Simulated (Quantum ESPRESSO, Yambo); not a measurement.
Related calculations, starting from InF3 (R-3c).

Symmetry: R-3c, No. 167, trigonal system. Conventional cell: a = 5.204 Å, b = 5.204 Å, c = 14.723 Å, α = 90.00°, β = 90.00°, γ = 120.00°. Nearest to In lie 6 F at 2.08 Å. Nearest to F lie 2 In at 2.08 Å. Farther neighbours and most contacts between anions are not listed.

```xyz
8
Lattice="2.6021 1.5023 4.9075 -2.6021 1.5023 4.9075 0.0000 -3.0047 4.9075" Properties=species:S:1:pos:R:3 pbc="T T T"
In    0.0000    0.0000    7.3613
In    0.0000    0.0000    0.0000
F    -0.9219    1.4079    6.1344
F     1.6802    0.0945    6.1344
F     0.7583    1.5023    8.5881
F    -1.6802   -0.0945    8.5881
F     0.9219   -1.4079    8.5881
F    -0.7583   -1.5023    6.1344
```

The cell and positions are those that the Materials Project relaxed with its own functionals (PBE, PBE+U or r2SCAN), kept fixed.

G0W0 on LDA (4×4×4 mesh, Godby-Needs plasmon pole) with the bands raised and the other setting held. Program: Yambo 5.3.0.

```csv
run,1000 / bands,G0W0 gap (eV)
"265 bands, screening to 88.4 eV",3.774,7.598
"201 bands, screening to 88.4 eV",4.975,7.652
"145 bands, screening to 88.4 eV",6.897,7.769
"69 bands, screening to 88.4 eV",14.49,8.409
"54 bands, screening to 88.4 eV",18.52,8.992
```

Q: Fit the values against 1000 / bands by a straight line and predict the withheld run, 98 bands, screening to 88.4 eV (1000 / bands = 10.2). How good is the prediction?

Least squares: the means are x = 9.731 and y = 8.084 eV; Σ(x − x̄)(y − ȳ) = 15.36 and Σ(x − x̄)² = 166, so the slope is 0.09252.

G0W0: 7.184 +0.0925 x eV, with an r.m.s. residual of 0.077 eV. It predicts 8.128 eV; the run gave 8.023 eV, a miss of −0.105 eV, 8 % of the range of the series. The prediction is good.

With all rows in place the slope between neighbours lies between +0.04494 and +0.1449, so the series is no line and its intercept is not to be trusted; the two rows nearest to it give 7.429 eV.

Bands and cutoff are coupled, so one setting never gives the basis limit.

Limits: not at the basis limit; no spin-orbit coupling.

Wall times in the study that this comes from, which may hold more runs than are used here (LDA, InF3, 8 atoms, cutoff 80 Ry), on shared hosts:

| program | run | k-mesh | bands | hardware | wall time |
| --- | --- | --- | --- | --- | --- |
| Quantum ESPRESSO's pw.x | SCF | 6×6×6 | – | 8 MPI ranks of Arm Neoverse V2 | 37 s |
| Quantum ESPRESSO's pw.x | states at fixed density | 4×4×4 | 265 | 8 MPI ranks of Arm Neoverse V2 | 52 s |

Each time is that of one step. Some steps read the files of earlier runs, which need not all be listed here.

[Paths, hosts, dates, memory and timing lines, banners, echoed tables and standing remarks are left out of the program output.]

[Logs are printed without paths, hosts, clocks, repeated set-up lines and the standing remarks that a program may print on its own settings, such as how far it seeks lower states.]

[Runs of the session that timed out or met a known fault of the program may be left out.]

[Hosts, paths, dates, database ids (printed as entryN), source tags and the programs' standing remarks are cut or masked in the printed files.]

[This study's Quantum ESPRESSO runs used version 7.5.]
